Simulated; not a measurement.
## GaSb (F-43m): optical mode 2, moving along [-110] against strain, fitted and tested on a withheld row

The database entry behind the starting cell differs from later determinations by our own check (about 0.4 % long), so it need not match the best structure at ambient conditions.

System: GaSb (F-43m), 1 Ga and 1 Sb in the cell. From the study “GaSb (F-43m): modes against uniaxial strain along [110]”.

Method: DFT PBEsol, scalar-relativistic, plane waves, PAW; PAW set soft_1. Settings shared by all rows: cutoff 420 eV, 12×12×12 k-mesh, Gaussian occupations. These are harmonic frequencies at zero temperature: anharmonic shifts, linewidths and thermal expansion are left out. Spin-orbit coupling is left out, which can matter for the heavy elements here. The PAW files were made for PBE; the program adapts parts of them to the functional of the run, but their partial waves stay those of PBE, an approximation that was not tested in this session. Only the zone centre was solved, so an instability at another wavevector cannot show here. The k mesh is shifted off Γ, so the gap on the mesh misses a band edge that lies there. The shift also lowers the symmetry that the program can use, which splits degenerate modes slightly; labels are left out.

Optical modes are counted from below at rest and tracked from member to member by their patterns, and modes that stay within 0.3 cm⁻¹ of each other stand once; labels, where given, are those at rest; the edges not held and the atoms are relaxed in each cell; all runs use 12×12×12 k points and Gaussian smearing of 0.015 eV.

The table, with one value held back:

| strain (%) | optical mode 2, moving along [-110] (cm⁻¹) |
| --- | --- |
| -4 | 221.59 |
| -3 | 221.25 |
| -2 | 220.96 |
| -1 | 220.71 |
| 0 | 220.48 |
| 1 | ? |
| 2 | 220.09 |
| 3 | 219.96 |
| 4 | 219.79 |

Fit the rows given and predict the optical mode 2, moving along [-110] at strain = 1 %.

**Law.** A mode that keeps its pattern shifts smoothly with strain, linearly at first; a cubic holds the slope and its change. In symbols, ω = c0 + c1 x + c2 x² + c3 x³, x in %, with optical mode 2, moving along [-110] in cm⁻¹.

**Fit.** Least squares on 8 rows gives c0 = 220.479, c1 = -0.21071, c2 = 0.013269 and c3 = -8.4218e-4.

| strain (%) | computed | fit | computed − fit |
| --- | --- | --- | --- |
| -4 | 221.59 | 221.588 | 0.002 |
| -3 | 221.25 | 221.253 | -0.003 |
| -2 | 220.96 | 220.960 | 0.000 |
| -1 | 220.71 | 220.704 | 0.006 |
| 0 | 220.48 | 220.479 | 0.001 |
| 2 | 220.09 | 220.104 | -0.014 |
| 3 | 219.96 | 219.944 | 0.016 |
| 4 | 219.79 | 219.795 | -0.005 |

At zero strain the mode shifts by -0.211 cm⁻¹, or -0.0956 %, for each percent of strain.

**Prediction.** At strain = 1 % the law predicts 220.281 cm⁻¹. The computed value is 220.22 cm⁻¹, 0.061 below the prediction (under 0.1 % of it). The row lies between fitted rows, so this is an interpolation. The miss is 7.4 times the rms residual of the fit, 0.008.

So the prediction fails: the law follows the fitted rows but not this one.

Measured cost of this study's runs, whether or not they are used above (PBEsol, GaSb, 2 atoms, k-mesh 12×12×12, cutoff 420 eV), all on 4 threads of Intel Xeon at 2.60GHz (Ice Lake), shared host:

| run | runs | wall time |
| --- | --- | --- |
| cell relaxation | 10 | 8 to 48 s each |
| DFPT phonons | 9 | 30 to 85 s each |

[Hosts, paths, dates, database ids (printed as entryN), source tags and the programs' standing remarks are cut or masked in the printed files.]
